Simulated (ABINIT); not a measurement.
# Beyond one shot: SnSe2 (P-3m1)

Wanted: G0W0 and self-consistent gaps of SnSe2 (P-3m1), with the cost of the cycles.

Method: PBE and many-body steps on it, plane waves, in ABINIT 10.8.3.

**The experiments to reproduce.**

- Gap 1.21 ± 0.04 eV: quasiparticle gap from STS band edges on large flat area; scanning tunneling spectroscopy, log dI/dV edge fit; 77.6 K; bulk crystal (n-type SnSe2 region of partially converted crystal) (“Lateral heterostructures formed by thermally converting n-type SnSe2 to p-type SnSe”, 2018, arxiv:1804.01202).

- Gap 1 eV: indirect gap from optical absorption (approximate); optical absorption; bulk crystal (quoted in “Lateral heterostructures formed by thermally converting n-type SnSe2 to p-type SnSe”, 2018, arxiv:1804.01202).

- Gap 1.207 eV: direct band-edge excitonic transition; piezoreflectance; 300 K; bulk crystal (CVT-grown single crystal) (“Temperature Dependent Excitonic Transition Energy and Enhanced Electron-Phonon Coupling in Layered Ternary SnS2-xSex Semiconductors with Fully Tunable Stoichiometry”, 2021, pmc:8069899).

### Step 1. Starting point

Symmetry: P-3m1, No. 164, trigonal system. The conventional cell has a = 3.811 Å, b = 3.811 Å, c = 6.136 Å, α = 90.00°, β = 90.00°, γ = 120.00°. Sn has 6 Se at 2.68 Å nearest. Nearest to Se lie 3 Sn at 2.68 Å. Farther neighbours and most contacts between anions are not listed.

The cell and positions come from the Crystallography Open Database and are kept as given unless a step says otherwise.

### Step 2. Empty states on the mesh, 3×3×2 mesh, 259 bands

This step: ABINIT 10.8.3; DFT, PBE, plane waves, norm-conserving pseudopotentials.

The sums over transitions need many empty states on a uniform mesh; this step solves for them.

File run.abi:

```
acell 3*1.0 Angstrom
rprim 
  3.810999999987 0.000000000003 0.000000000000
  -1.905499999996 3.300422813810 0.000000000000
  0.000000000000 0.000000000000 6.136000000000
ntypat 2
znucl 50 34
natom 3
typat 1 2 2
xred 
  0.000000000000 0.000000000000 0.000000000000
  0.333333333333 0.666666666667 0.249000000000
  0.666666666667 0.333333333333 0.751000000000
pp_dirpath "pseudos"
pseudos "Sn.upf, Se.upf"
ecut 48
ngkpt 3 3 2
nshiftk 1
shiftk 0 0 0
kptopt 1
chksymbreak 0
iscf -2
irdden 1
istwfk *1
nband 259
nbdbuf 22
tolwfr 1e-09
nstep 60
prtvol 0
indata_prefix "in"
outdata_prefix "out"
tmpdata_prefix "tmp"
```

Run with:

```bash
$ OMP_NUM_THREADS=1 mpirun -n 8 abinit run.abi > log
```

Numbers of over 12 decimals in the logs are rounded to 6 here.

What it wrote:

```text
.Version 10.8.3 of ABINIT. v10.8.2 released Aug 2026.

 Symmetries : space group P-3 m 1 (#164); Bravais hP (primitive hexag.)
[... echo of the input left out ...]
== DATASET  1 ==================================================================
-   mpi_nproc: 8, omp_nthreads: 1 (-1 if OMP is not activated)
-    --> not optimal distribution: autoparal keyword recommended in input file <--

--- !DatasetInfo
iteration_state: {dtset: 1, }
dimensions: {natom: 3, nkpt: 6, mband: 259, nsppol: 1, nspinor: 1, nspden: 1, mpw: 8305, }
cutoff_energies: {ecut:  48.0, pawecutdg:  -1.0, }
[...]
3.98249    3.99069    3.99304    4.00429    4.00823    4.00824    4.02238    4.02238
   4.02325    4.02459    4.02459    4.07316    4.07316    4.07910    4.07912    4.11185
   4.12276    4.14170    4.15716
 prteigrs : prtvol=0 or 1, do not print more k-points.

== END DATASET(S) ==============================================================
================================================================================

 -outvars: echo values of variables after computation  --------
            nband         259
             nkpt           6
          spgroup         164
 [... the other variables as echoed above ...]

 Calculation completed.
```

It took 2.8 min on 8 MPI ranks of Intel Xeon Platinum 8259CL at 2.50GHz (Skylake/Cascade Lake), shared host; peak memory 0.87 GiB.

Numbers from this step:

- gap: 1.100 eV
- k of the valence top: 0, 0, 0
- k of the conduction bottom: 0, 0, 0
- least direct gap: 1.100 eV
- k points computed: 6
- lowest point of the top converged band, above the valence top: 99.9115 eV

On this mesh the gap is 1.100 eV.

The density comes from a self-consistent run that is not shown.

### Step 3. Screening, 3×3×2 mesh, 237 bands, screening to 163.3 eV

The RPA dielectric matrix is built and inverted for each q.

This step: RPA screening on PBE, plane waves, norm-conserving pseudopotentials.

Changes to run.abi since step 2:

```diff
@@ -21,10 +21,11 @@
 chksymbreak 0
-iscf -2
-irdden 1
 istwfk *1
-nband 259
-nbdbuf 22
-tolwfr 1e-09
-nstep 60
-prtvol 0
+occopt 1
+irdwfk 1
+optdriver 3
+nband 237
+ecuteps 6
+inclvkb 2
+awtr 1
+symchi 1
 indata_prefix "in"
```

What it wrote:

```text
.Version 10.8.3 of ABINIT. v10.8.2 released Aug 2026.

 Symmetries : space group P-3 m 1 (#164); Bravais hP (primitive hexag.)
[... echo of the input left out ...]
== DATASET  1 ==================================================================
-   mpi_nproc: 8, omp_nthreads: 1 (-1 if OMP is not activated)

--- !DatasetInfo
iteration_state: {dtset: 1, }
dimensions: {natom: 3, nkpt: 6, mband: 237, nsppol: 1, nspinor: 1, nspden: 1, mpw: 8305, }
cutoff_energies: {ecut:  48.0, pawecutdg:  -1.0, }
electrons: {nelect:   7.00000000E+01, charge:   0.00000000E+00, occopt:   1.00000000E+00, tsmear:   1.00000000E-02, }

 SCREENING: Calculation of the susceptibility and dielectric matrices

 Based on a program developped by R.W. Godby, V. Olevano, G. Onida, and L. Reining.
 Incorporated in ABINIT by V. Olevano, G.-M. Rignanese, and M. Torrent.
.Using double precision arithmetic ; gwpc =  8

[... cell and pseudopotentials left out ...]
--------------------------------------------------------------------------------

 ==== K-mesh for the wavefunctions ====
 Number of points in the irreducible wedge :     6
[... list of points left out ...]
 Together with 12 symmetry operations and time-reversal symmetry
 yields    18 points in the full Brillouin Zone.

 ==== Q-mesh for the screening function ====
 Number of points in the irreducible wedge :     6
[... list of points left out ...]
 Together with 12 symmetry operations and time-reversal symmetry
 yields    18 points in the full Brillouin Zone.

 setmesh: FFT mesh size selected  =    27x   27x   50
          total number of points  =        36450

 vcoul_init : cutoff-mode = AUXILIARY_FUNCTION
 q-points for optical limit:   1
     1)      0.000010    0.000020    0.000030

- screening: taking advantage of time-reversal symmetry
- Maximum band index for partially occupied states nbvw = 35
- Remaining bands to be divided among processors   nbcw = 202
- Number of bands treated by each node ~25

 Number of electrons calculated from density =   70.0000; Expected =   70.0000
 average of density, n =  0.134403
 r_s =    1.2111
 omega_plasma =   35.3638 [eV]

 calculating chi0 at frequencies [eV] :
  1    0.000000E+00    0.000000E+00
  2    0.000000E+00    3.536384E+01

--------------------------------------------------------------------------------
  q-point number  1        q = ( 0.000000, 0.000000, 0.000000) [r.l.u.]
--------------------------------------------------------------------------------
[... chi0 elements left out ...]
 For q-point:  0.000010 0.000020 0.000030
  dielectric constant =  19.5685
  dielectric constant without local fields =  22.2857

  Average fulfillment of the sum rule on Im[epsilon] for q-point    1 :     51.62  [%]
[... wings left out ...]
  q-point number  2        q = ( 0.333333, 0.000000, 0.000000) [r.l.u.]
--------------------------------------------------------------------------------
[... chi0 elements left out ...]
  Average fulfillment of the sum rule on Im[epsilon] for q-point    2 :     54.43  [%]

 [... 4 further q-points ...]
```

Wall time 92 s (8 MPI ranks); peak memory 2.9 GiB.

Numbers from this step:

| Item | Value |
| --- | --- |
| ε∞ with local fields, on this mesh, along the program's q direction | 19.57 |
| the same without local fields | 22.29 |
| plasma frequency | 35.36 eV |
| plane waves in the screening matrix | 373 |

Local fields lower ε∞ by 12 %. On a Γ-centred mesh this coarse the value itself is usually too large, while a short band sum pulls it down.

### Step 4. G0W0

The self-energy is evaluated for the states that the input lists, and the levels follow from it, in one-shot runs by the linearised quasiparticle equation.

This step: G0W0 on PBE, plane waves, norm-conserving pseudopotentials.

Changes to run.abi since step 3:

```diff
@@ -24,8 +24,15 @@
 irdwfk 1
-optdriver 3
+optdriver 4
 nband 237
+gwcalctyp 0
+ecutsigx 48
+symsigma 1
+nkptgw 1
+kptgw 
+  0.0000000000 0.0000000000 0.0000000000
+bdgw 
+  33 37
 ecuteps 6
-inclvkb 2
-awtr 1
-symchi 1
+irdscr 1
+ppmodel 1
 indata_prefix "in"
```

What it wrote:

```text
.Version 10.8.3 of ABINIT. v10.8.2 released Aug 2026.

 Symmetries : space group P-3 m 1 (#164); Bravais hP (primitive hexag.)
[... echo of the input left out ...]
== DATASET  1 ==================================================================
-   mpi_nproc: 8, omp_nthreads: 1 (-1 if OMP is not activated)

--- !DatasetInfo
iteration_state: {dtset: 1, }
dimensions: {natom: 3, nkpt: 6, mband: 237, nsppol: 1, nspinor: 1, nspden: 1, mpw: 8305, }
cutoff_energies: {ecut:  48.0, pawecutdg:  -1.0, }
electrons: {nelect:   7.00000000E+01, charge:   0.00000000E+00, occopt:   1.00000000E+00, tsmear:   1.00000000E-02, }

 SIGMA: Calculation of the GW corrections

 Based on a program developped by R.W. Godby, V. Olevano, G. Onida, and L. Reining.
 Incorporated in ABINIT by V. Olevano, G.-M. Rignanese, and M. Torrent.
.Using double precision arithmetic ; gwpc =  8

[... cell and pseudopotentials left out ...]
--------------------------------------------------------------------------------

 ==== K-mesh for the wavefunctions ====
 Number of points in the irreducible wedge :     6
[... list of points left out ...]
 Together with 12 symmetry operations and time-reversal symmetry
 yields    18 points in the full Brillouin Zone.

 ==== Q-mesh for screening function ====
 Number of points in the irreducible wedge :     6
[... list of points left out ...]
 Together with 12 symmetry operations and time-reversal symmetry
 yields    18 points in the full Brillouin Zone.

 vcoul_init : cutoff-mode = AUXILIARY_FUNCTION
 q-points for optical limit:   1
     1)      0.000010    0.000020    0.000030
 setmesh: FFT mesh size selected  =    40x   40x   75
          total number of points  =       120000

 Number of electrons calculated from density =   70.0000; Expected =   70.0000
 average of density, n =  0.134403
 r_s =    1.2111
 omega_plasma =   35.3638 [eV]

 === KS Band Gaps ===
  >>>> For spin  1
   Minimum direct gap =   1.0998 [eV], located at k-point      :   0.0000  0.0000  0.0000
   Fundamental gap    =   1.0998 [eV], Top of valence bands at :   0.0000  0.0000  0.0000
                                       Bottom of conduction at :   0.0000  0.0000  0.0000
 SIGMA fundamental parameters:
 PLASMON POLE MODEL  1
 number of plane-waves for SigmaX                 8305
 number of plane-waves for SigmaC and W            373
 number of plane-waves for wavefunctions          8305
 number of bands                                   237
 number of independent spin polarizations            1
 number of spinorial components                      1
 number of k-points in IBZ                           6
 number of q-points in IBZ                           6
 number of symmetry operations                      12
 number of k-points in BZ                           18
 number of q-points in BZ                           18
 number of frequencies for dSigma/dE                 9
 frequency step for dSigma/dE [eV]                0.25
 number of omega for Sigma on real axis              0
 max omega for Sigma on real axis  [eV]           0.00
 zcut for avoiding poles [eV]                     0.10

 EPSILON^-1 parameters (SCR file):
 dimension of the eps^-1 matrix on file            373
 dimension of the eps^-1 matrix used               373
 number of plane-waves for wavefunctions          8305
 number of bands                                   237
 number of q-points in IBZ                           6
 number of frequencies                               2
 number of real frequencies                          1
 number of imag frequencies                          1

 matrix elements of self-energy operator (all in [eV])

 Perturbative Calculation

--- !SelfEnergy_ee
iteration_state: {dtset: 1, }
kpoint     : [   0.000,    0.000,    0.000, ]
spin       : 1
KS_gap     :    1.100
QP_gap     :    1.700
Delta_QP_KS:    0.600
data: !SigmaeeData |
     Band     E0 <VxcDFT>   SigX SigC(E0)      Z dSigC/dE  Sig(E)    E-E0       E
       33   5.249 -14.622 -16.811   1.735   0.789  -0.268 -14.981  -0.359   4.891
       34   5.249 -14.622 -16.811   1.735   0.789  -0.268 -14.981  -0.359   4.891
       35   5.637 -14.683 -16.739   1.593   0.792  -0.263 -15.049  -0.366   5.271
       36   6.737 -13.871 -10.050  -3.532   0.809  -0.236 -13.637   0.234   6.971
       37   8.603 -11.502  -7.047  -4.288   0.814  -0.229 -11.367   0.136   8.738

== END DATASET(S) ==============================================================
================================================================================

 -outvars: echo values of variables after computation  --------
           etotal      0.0000000000E+00
            nband         237
             nkpt           6
          spgroup         164
 [... the other variables as echoed above ...]

 Calculation completed.
```

Wall time 13 s (8 MPI ranks); peak memory 2.1 GiB.

This step gave:

```
G0W0 gap on the points computed              : 1.700 eV
starting gap on the mesh                     : 1.100 eV
k of the valence top                         : 0, 0, 0
k of the conduction bottom                   : 0, 0, 0
Z at the valence top                         : 0.792
Z at the conduction bottom                   : 0.809
least direct G0W0 gap on the computed points : 1.700 eV
```

The gap on the mesh goes from 1.10 eV to 1.70 eV, a correction of +0.60 eV.

### Step 5. evGW0, cycle 1

This step: evGW0 on PBE, plane waves, norm-conserving pseudopotentials.

Changes to run.abi since step 4:

```diff
@@ -26,10 +26,20 @@
 nband 237
-gwcalctyp 0
+gwcalctyp 10
 ecutsigx 48
 symsigma 1
-nkptgw 1
+nkptgw 6
 kptgw 
   0.0000000000 0.0000000000 0.0000000000
+  0.3333333333 0.0000000000 0.0000000000
+  0.3333333333 0.3333333333 0.0000000000
+  0.0000000000 0.0000000000 0.5000000000
+  0.3333333333 0.0000000000 0.5000000000
+  0.3333333333 0.3333333333 0.5000000000
 bdgw 
-  33 37
+  30 39
+  30 39
+  30 39
+  30 39
+  30 39
+  30 39
 ecuteps 6
```

What it wrote:

```text
.Version 10.8.3 of ABINIT. v10.8.2 released Aug 2026.

 Symmetries : space group P-3 m 1 (#164); Bravais hP (primitive hexag.)
[... echo of the input left out ...]
== DATASET  1 ==================================================================
-   mpi_nproc: 8, omp_nthreads: 1 (-1 if OMP is not activated)

--- !DatasetInfo
iteration_state: {dtset: 1, }
dimensions: {natom: 3, nkpt: 6, mband: 237, nsppol: 1, nspinor: 1, nspden: 1, mpw: 8305, }
cutoff_energies: {ecut:  48.0, pawecutdg:  -1.0, }
electrons: {nelect:   7.00000000E+01, charge:   0.00000000E+00, occopt:   1.00000000E+00, tsmear:   1.00000000E-02, }

 SIGMA: Calculation of the GW corrections

 Based on a program developped by R.W. Godby, V. Olevano, G. Onida, and L. Reining.
 Incorporated in ABINIT by V. Olevano, G.-M. Rignanese, and M. Torrent.
.Using double precision arithmetic ; gwpc =  8

[... cell and pseudopotentials left out ...]
--------------------------------------------------------------------------------

 ==== K-mesh for the wavefunctions ====
 Number of points in the irreducible wedge :     6
[... list of points left out ...]
 Together with 12 symmetry operations and time-reversal symmetry
 yields    18 points in the full Brillouin Zone.

 ==== Q-mesh for screening function ====
 Number of points in the irreducible wedge :     6
[... list of points left out ...]
 Together with 12 symmetry operations and time-reversal symmetry
 yields    18 points in the full Brillouin Zone.

 vcoul_init : cutoff-mode = AUXILIARY_FUNCTION
 q-points for optical limit:   1
     1)      0.000010    0.000020    0.000030
 setmesh: FFT mesh size selected  =    40x   40x   75
          total number of points  =       120000

 Number of electrons calculated from density =   70.0000; Expected =   70.0000
[...]
KS_gap     :    1.816
QP_gap     :    2.414
Delta_QP_KS:    0.598
data: !SigmaeeData |
     Band     E_DFT   <VxcDFT>   E(N-1)  <Hhartree>   SigX  SigC[E(N-1)]    Z     dSigC/dE  Sig[E(N)]  DeltaE  E(N)_pert E(N)_diago
[...]
--- !SelfEnergy_ee
iteration_state: {dtset: 1, }
kpoint     : [   0.333,    0.333,    0.500, ]
spin       : 1
KS_gap     :    2.920
QP_gap     :    3.703
Delta_QP_KS:    0.783
data: !SigmaeeData |
     Band     E_DFT   <VxcDFT>   E(N-1)  <Hhartree>   SigX  SigC[E(N-1)]    Z     dSigC/dE  Sig[E(N)]  DeltaE  E(N)_pert E(N)_diago
[...]
38    10.397   -11.355    10.397    21.752    -6.915    -4.290     0.813    -0.229   -11.233     0.122    10.520    10.548
       39    11.895   -11.650    11.895    23.544    -6.615    -4.759     0.799    -0.251   -11.430     0.220    12.115    12.170

 New Fermi energy :        2.241788E-01 Ha ,    6.100216E+00 eV

 === QP Band Gaps ===
  >>>> For spin  1
   Minimum direct gap =   1.8518 [eV], located at k-point      :   0.0000  0.0000  0.0000
   Fundamental gap    =   1.8518 [eV], Top of valence bands at :   0.0000  0.0000  0.0000
                                       Bottom of conduction at :   0.0000  0.0000  0.0000

 writing QP data on file : out_QPS

 Convergence of QP corrections
 >>>>> For spin  1 <<<<<
.  kptgw no:  1; Maximum DeltaE = (   0.000   0.000) for band index:  1
.  kptgw no:  2; Maximum DeltaE = (   0.000   0.000) for band index:  2
.  kptgw no:  3; Maximum DeltaE = (   0.000   0.000) for band index:  3
.  kptgw no:  4; Maximum DeltaE = (  -0.424   0.000) for band index:  2
.  kptgw no:  5; Maximum DeltaE = (  -0.570   0.001) for band index:  2
.  kptgw no:  6; Maximum DeltaE = (  -0.562   0.001) for band index:  3

== END DATASET(S) ==============================================================
================================================================================

 -outvars: echo values of variables after computation  --------
           etotal      0.0000000000E+00
            nband         237
             nkpt           6
          spgroup         164
 [... the other variables as echoed above ...]

 Calculation completed.
```

Wall time 2.3 min (8 MPI ranks); peak memory 3.1 GiB.

This step gave:

* quasiparticle gap on the mesh: 1.852 eV
* gap of the density functional on the mesh: 1.100 eV
* k of the valence top: 0, 0, 0
* k of the conduction bottom: 0, 0, 0
* Z at the valence top: 0.792
* Z at the conduction bottom: 0.809
* least direct quasiparticle gap on the computed points: 1.852 eV

Against G0W0 in ABINIT (3×3×2 mesh, 237 bands, screening to 163.3 eV, Godby-Needs plasmon pole), the gap moves by +0.152 eV. This first cycle still uses the starting levels; it takes the full correction, at all points of the mesh, and its linearised value is 1.700 eV.

### Step 6. evGW0, cycle 2

The corrected levels of the last cycle go back in.

Changes to run.abi since step 5:

```diff
@@ -47,2 +47,3 @@
 ppmodel 1
+irdqps 1
 indata_prefix "in"
```

What it wrote:

```text
.Version 10.8.3 of ABINIT. v10.8.2 released Aug 2026.

 Symmetries : space group P-3 m 1 (#164); Bravais hP (primitive hexag.)
[... echo of the input left out ...]
== DATASET  1 ==================================================================
-   mpi_nproc: 8, omp_nthreads: 1 (-1 if OMP is not activated)

--- !DatasetInfo
iteration_state: {dtset: 1, }
dimensions: {natom: 3, nkpt: 6, mband: 237, nsppol: 1, nspinor: 1, nspden: 1, mpw: 8305, }
cutoff_energies: {ecut:  48.0, pawecutdg:  -1.0, }
[...]
.  kptgw no:  4; Maximum DeltaE = (  -0.024  -0.000) for band index:  7
.  kptgw no:  5; Maximum DeltaE = (   0.052  -0.000) for band index: 10
.  kptgw no:  6; Maximum DeltaE = (  -0.074  -0.012) for band index:  7

== END DATASET(S) ==============================================================
================================================================================

 -outvars: echo values of variables after computation  --------
           etotal      0.0000000000E+00
            nband         237
             nkpt           6
          spgroup         164
 [... the other variables as echoed above ...]

 Calculation completed.
```

It took 2.3 min on 8 MPI ranks; peak memory 3.1 GiB.

Numbers from this step:

```
quasiparticle gap on the mesh                         : 1.763 eV
gap of the density functional on the mesh             : 1.100 eV
k of the valence top                                  : 0, 0, 0
k of the conduction bottom                            : 0, 0, 0
least direct quasiparticle gap on the computed points : 1.763 eV
```

Against the cycle before, the gap moves by −0.089 eV.

[end of part 1 of 3]

[Paths, hosts, dates, memory and timing lines, banners, echoed tables and standing remarks are left out of the program output.]

[Logs are printed without paths, hosts, clocks, repeated set-up lines and the standing remarks that a program may print on its own settings, such as how far it seeks lower states.]

[Runs of the session that timed out or met a known fault of the program may be left out.]

[Hosts, paths, dates, database ids (printed as entryN), source tags and the programs' standing remarks are cut or masked in the printed files.]

[G0W0 gaps are taken among the corrected bands and points alone; a level outside them can change the order at an edge.]

[Where the unnamed code stands beside ABINIT at settings called matched, ABINIT's density can come from a denser mesh and the files from another edition; pairs whose starting gaps differed by over 0.03 eV were left out, so agreement reads better than it is.]
